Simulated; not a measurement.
# ZnF2 (P4_2/mnm): F_i (4-fold void), q = 0, part 2 of 2

One charge state (0) of a self-interstitial in ZnF2 (P4_2/mnm), run in a cell of 72 host atoms with 1 F put in.

Plane-wave PAW DFT, PBEsol; relaxation and single points of a defect supercell.

So far: Set-up; Relaxation, PBEsol.

## Step 2: Relaxation, PBEsol (continued)

Level of this step: plane-wave PAW DFT, PBEsol; relaxation of all atoms of a defect supercell.

Relaxation path:

```
step  energy less that of the first step (eV)  largest force component (eV/Å)
   1                                   0.0000                          3.6692
   2                                  -2.0390                          1.4440
   3                                  -2.9557                          0.4950
   4                                  -3.1374                          0.2411
   5                                  -3.2347                          0.2816
   6                                  -3.2560                          0.2750
   7                                  -3.2637                          0.1727
   8                                  -3.2669                          0.1311
   9                                  -3.2730                          0.0568
  10                                  -3.2770                          0.0447
  11                                  -3.2775                          0.0135
```

The atoms that moved most (Å, from the sites as typed, ahead of the random displacement, the mean shift of all atoms taken out):

```
atom      dx      dy      dz  length
 F73   0.296  -0.257   0.775   0.868
 F27   0.338  -0.524  -0.013   0.624
  F4   0.144   0.214  -0.095   0.275
 F10   0.146   0.217   0.075   0.272
 F24  -0.102  -0.113  -0.044   0.159
 F30  -0.105  -0.114   0.024   0.157
 F11  -0.077   0.106  -0.010   0.131
Zn44  -0.030   0.118  -0.010   0.122
```

The largest force component ends at 0.0135 eV/Å, within the tolerance of 0.02 eV/Å. The energy fell by 3.28 eV, counted from the randomly displaced start.

Neighbours of F73 at the end:

```
atom  distance (Å)
 F27         1.956
Zn44         2.067
 F11         2.216
 F10         2.513
  F4         2.514
 F30         2.554
 F24         2.556
 Zn8         2.643
Zn25         2.697
Zn19         2.703
```

## Step 3: Levels and charges at this geometry

The relaxed structure is kept and the sampling changed to a 2×2×2 shifted mesh. This run also reports how far each state near the gap is spread, and the spin density at the nuclei.

The sampling is now a 2×2×2 shifted mesh.

q0_M1.point/input.yaml

```yaml
crystal:
  checkpoint: "../q0_M1.relax.run"
  host: checkpoint
basis:
  ecutwfc: 420
  xc_grid: 2
hamiltonian:
  xc: pbesol
kpoints:
  mp_grid: { grid: [2, 2, 2], shift: [0.5, 0.5, 0.5] }
magnetization:
  spin_polarized: true
  initial_magnetization: 1
  spin_locking: { lock_magnetization: hard }
scf:
  occupations: { method: fermi_dirac, width: 0.01 }
  max_iter: 60
output:
  forces: true
  eigenvalues: true
  charged_corrections:
    epsilon: [2.57, 2.57, 2.68]
    static_epsilon: [8.79, 8.79, 6.75]
    defect_position: [0.25, 0.0, 0.25]
  eigenstates: { localisation: true }
  populations: true
  efg: {}
checkpoint:
  read: "../q0_M1.relax.run"
  write: "../q0_M1.point.run"
  compress: false
  write_wavefunctions: false
  write_every: 100000
```

The run is started by

```console
$ dft run input.yaml --threads 4 --pin off --max-ram 7536MiB --backend cpu --events-out ev --progress --plain --runs-dir out
```

Numbers of over 12 decimals in the logs are rounded to 6 here.

The log of the run:

```text
[...]
crystal.checkpoint: the structure is that of <dir>, a `relax` run, at its step 11: its result, under pbesol at a charge of 0 e; 73 atoms read, 0 with a starting moment; crystal.structure_sha256 for this input is
[...]
Crystal: 73 atoms, lattice volume = 835.407 Å³
Basis set: ecut = 420 eV, 16327 PW (Γ), exchange–correlation on 128×128×128 points (8 copies of the dense FFT grid, shifted against one another)
Bands: 389, of which v1, the nominal top of the filled ones, is band 316 counted from 1 (315 counted from 0)
Symmetry: 1 space group operations
[...]
k-points: 4 of 8 (time reversal used)
[...]
Stability of the state it starts from, as read at its close in the collinear treatment: not read negative (Ritz values of 1 − χ₀K, real part plus size of imaginary part, from 1.1 to 1.2, by its mixing steps under no symmetry); [...]
Starting moments: Σ|m| = 1 μB on 73 of 73 sites; this step starts from the density that it was given
[...]
iter 1 solved again at ethr=6.08e-8 eV; its pass at ethr=3.10e-3 eV (dr2=3.84e-4 eV) is discarded
[...]
SCF iter   7: F=-117990.267684 eV  HF=-117990.267684 eV  |F-HF|=3.35e-10  |Δ(HF+E_count)|=   1.33e-8  Δρ=2.77e-7 (↑2.72e-7 ↓2.77e-7)  dr2=2.16e-9  dr2_m=1.37e-10  M=1.000 μB ∫|m|=1.112 μB  ethr=1.19e-11  ⟨swp⟩=3.0  Hψ=7314  notcnv=0
SCF 1 converged in 7 iterations: F = -117990.267684 eV  dr2 = 2.16e-9
[...]
SCF converged after 7 iterations
[...]
Magnetization: 1.0000 μB (316.0000 up, 315.0000 down)
Absolute magnetization: 1.1147 μB (∫|ρ↑−ρ↓|, with the PAW one-centre terms)
[...]
Per-site moments (μB) at R_I (Å): [(0.000617784, 0.833768), (6.870412655185696e-5, 0.834781), (0.00101571, 0.833400), [... 70 left out ...]
Free energy (F): -117990.267684 eV
[...]
Internal energy: -117990.267684 eV  (E = F + TS)
E sigma→0 (E₀):  -117990.267684 eV
Fermi energy:    3.863693 (↑ 5.700535, ↓ 3.860649) eV
[...]
--- Forces (eV/Å), atoms counted from 1 ---
  atom   1  Zn    -0.00014414    -0.00008168    -0.00232032
  atom   2  Zn    -0.00315833     0.00107790    -0.00226400
  [... 1 atom left out ...]
  atom   4  F      0.00069642    -0.00448296     0.00434833
  [... 3 atoms left out ...]
  atom   8  Zn    -0.00667005    -0.00097436    -0.00199705
  [... 2 atoms left out ...]
  atom  11  F      0.00772629    -0.01045509    -0.00121331
  [... 7 atoms left out ...]
  atom  19  Zn    -0.00744977    -0.00163083    -0.00995923
  [... 1 atom left out ...]
  atom  21  F     -0.00120292     0.00003845     0.00465879
  [... 2 atoms left out ...]
  atom  24  F      0.00342233    -0.00095282     0.00248182
  [... 2 atoms left out ...]
  atom  27  F     -0.00490800     0.00008574     0.00070399
  [... 16 atoms left out ...]
  atom  44  Zn     0.01556300     0.01404179    -0.00119443
  [... 28 atoms left out ...]
  atom  73  F     -0.00966768     0.00051365     0.00122350
  max |Σ_I F_I| component: 4.82e-6 eV/Å
--- PAW observables at the nuclei: V_zz in 10²¹ V/m², potentials from the cell's mean, atoms counted from 1 ---
  atom   1  Zn V_zz =    +2.446613   η = 0.2841   by run symmetry: allowed
            electrostatic potential = -3942.172541 V   contact ρ = 166238.340949 e/Å³   contact ρ_s (e/Å³): all electrons -0.042012, valence -0.039479
  [... 4 lines on atoms farther from the defect left out ...]
  atom   4  F  V_zz =    -9.048118   η = 0.5645   by run symmetry: allowed
[...]
atom   8  Zn V_zz =    +1.861778   η = 0.7987   by run symmetry: allowed
[...]
atom  11  F  V_zz =    -3.914718   η = 0.9782   by run symmetry: allowed
[...]
atom  19  Zn V_zz =    +2.890234   η = 0.4070   by run symmetry: allowed
[...]
atom  21  F  V_zz =    -9.284262   η = 0.3530   by run symmetry: allowed
[...]
atom  24  F  V_zz =    -9.429991   η = 0.4231   by run symmetry: allowed
[...]
atom  27  F  V_zz =   +11.393937   η = 0.0588   by run symmetry: allowed
[...]
atom  44  Zn V_zz =    +2.207179   η = 0.0769   by run symmetry: allowed
[...]
atom  73  F  V_zz =   +24.810598   η = 0.3417   by run symmetry: allowed
[...]
--- Band table (eV; the first three rows and the last of 8) ---
[...]
[... further k-points left out ...]
--- Löwdin populations: 73 sites ---
  site symbol       q [e]    m [muB]
     0     Zn     10.4621     0.0001
     1     Zn     10.4620     0.0000
  [... 1 atom left out ...]
     3      F      7.7006     0.0021
  [... 3 atoms left out ...]
     7     Zn     10.4630    -0.0006
  [... 2 atoms left out ...]
    10      F      7.6278     0.1122
  [... 7 atoms left out ...]
    18     Zn     10.4620    -0.0017
  [... 1 atom left out ...]
    20      F      7.7030    -0.0003
  [... 2 atoms left out ...]
    23      F      7.6991    -0.0003
  [... 2 atoms left out ...]
    26      F      7.4757     0.3368
  [... 16 atoms left out ...]
    43     Zn     10.4599     0.0013
  [... 28 atoms left out ...]
    72      F      7.3688     0.5165
  spilling = 0.004922 (of n_electrons = 631.000000)
```

It took 5 min on 4 threads of Arm Neoverse V1, shared host; peak memory 6 GiB; 18 min of CPU time.

The column dr2 measures how far the density is from self-consistency, as an energy; F and HF (Harris–Foulkes) agree once it is small.

Under PBEsol at a 2×2×2 shifted mesh the largest force component on this structure is 0.02 eV/Å.

From eigenstates.tsv, first k-point; energies on the run's zero. The participation number counts the atoms that a state is spread over, of 73; bands count from 0.

```
spin  band  energy (eV)  occupation  participation  largest share on  share
down   309        3.434        1.00           58.3              Zn56   0.03
down   310        3.495        1.00           42.2              Zn37   0.05
down   311        3.511        1.00           42.1               Zn1   0.05
down   312        3.573        1.00           59.8              Zn13   0.03
down   313        3.584        1.00           32.3              Zn49   0.06
down   314        3.600        1.00           32.1              Zn67   0.06
down   315        4.123        0.00            2.8               F73   0.49
down   316        7.808        0.00           69.9              Zn19   0.02
down   317        9.109        0.00           66.5              Zn26   0.02
down   318        9.134        0.00           65.9               Zn8   0.03
down   319        9.230        0.00           69.7              Zn19   0.02
  up   310        3.430        1.00           58.2              Zn49   0.03
  up   311        3.494        1.00           40.4              Zn37   0.05
  up   312        3.512        1.00           40.8               Zn1   0.05
  up   313        3.570        1.00           58.0              Zn49   0.03
  up   314        3.582        1.00           31.2              Zn31   0.06
  up   315        3.598        1.00           31.2              Zn67   0.06
  up   316        7.802        0.00           69.9              Zn19   0.02
  up   317        9.099        0.00           65.2              Zn25   0.03
  up   318        9.125        0.00           64.7               Zn8   0.03
  up   319        9.223        0.00           70.0              Zn19   0.02
  up   320       10.025        0.00           67.8              Zn25   0.02
```

Under PBEsol at the first k-point of a 2×2×2 shifted mesh, the highest filled state is spin down, spread over 32 of 73 atoms, and the lowest empty one, 0.52 eV above it, is spin down, spread over 3 of 73 atoms.

Löwdin populations of the atoms near the centre, and their excess over far atoms of the same element, which can also hold differences between inequivalent host sites (the log counts sites from 0):

```
atom  distance from the centre (Å)  electrons  excess
 F73                          0.86      7.369  -0.335
 F11                          2.00      7.628  -0.076
 F24                          2.03      7.699  -0.005
  F4                          2.13      7.701  -0.003
 F27                          2.44      7.476  -0.228
Zn44                          2.45     10.460  -0.002
 Zn8                          2.47     10.463   0.001
Zn19                          2.55     10.462   0.000
```

The largest moments in the atoms' spheres: F73 0.50, F27 0.33, F11 0.11, F22 0.01, F28 0.01, F65 0.00 μB.

Isotropic hyperfine couplings from the contact spin densities (Fermi contact term with core polarisation, no dipolar part), the largest:

```
atom  isotope  distance from the centre (Å)  contact spin density (e/Å³)  A (MHz)
 F27      19F                          2.44                        0.337    209.9
 F73      19F                          0.86                        0.183    114.4
 F11      19F                          2.00                        0.156     97.1
  F4      19F                          2.13                      -0.0171    -10.7
 F10      19F                          3.11                      -0.0171    -10.7
 F29      19F                          3.48                      -0.0159     -9.9
Zn44     67Zn                          2.45                       -0.223     -9.3
 F30      19F                          3.01                      -0.0147     -9.2
 F24      19F                          2.03                      -0.0147     -9.2
Zn19     67Zn                          2.55                       -0.110     -4.6
```

From the caveats of place-levels on the PBEsol run of this state at a 2×2×2 shifted mesh, each cut to its opening words:

- charge 0 (1 μB): its displacements don't fall off away from the defect: farther atoms stand 0.036 Å off the host's places

## Step 4: What came out

| Quantity | Value |
| --- | --- |
| charge | 0 |
| total moment | 1.00 μB, locked in the input |
| energy gained in the first finished relaxation of this state as set up | 3.28 eV, from the start as set up |
| largest displacement from the places given at the start | 0.87 Å |
| neighbours of F73 | F 1.96, Zn 2.07, F 2.22, F 2.51, F 2.51, F 2.55, F 2.56 Å |
| highest filled state at the first k-point | spin down, spread over 32 of 73 atoms |
| lowest empty state at the first k-point | 0.52 eV above it, spin down, spread over 3 of 73 atoms |
| largest moment in an atom's sphere | 0.50 μB on F73 |
| largest contact hyperfine coupling | 210 MHz (19F, F27) |

What this shows: At charge 0 the cell relaxes by 3.28 eV from its start (a figure that depends in part on that start) in its first finished relaxation; after the last one (PBEsol) atoms stand up to 0.87 Å from the places given at the start; at the first k-point the highest filled state is spread over 32 of 73 atoms and the lowest empty one lies 0.52 eV above it. place-levels (PBEsol) holds charge 0 at 1 μB, and puts (+1/0) at 0.00 eV (with band filling) and (0/−1) at 0.27 eV above the valence top, with a gap of 3.45 eV. The energy fell by 3.277 eV from the randomly displaced start; against the sites as typed, F73 ends farthest off, by 0.87 Å, once the mean shift is taken out. F73 ends 0.86 Å from where it was put, so the defect's name tells the start alone. Keep in mind: PBEsol makes the gap too small and tends to spread out bound carriers.

[Logs are printed without paths, hosts, clocks, repeated set-up lines and the standing remarks that a program may print on its own settings, such as how far it seeks lower states.]

[Hosts, paths, dates, database ids (printed as entryN), source tags and the programs' standing remarks are cut or masked in the printed files.]

[A defect's name tells the site on which it was built; relaxed atoms can leave that site.]

[For some hosts the program warned that the k-mesh of the response run may be too coarse for force constants and the static dielectric constant; such warnings are not shown here.]
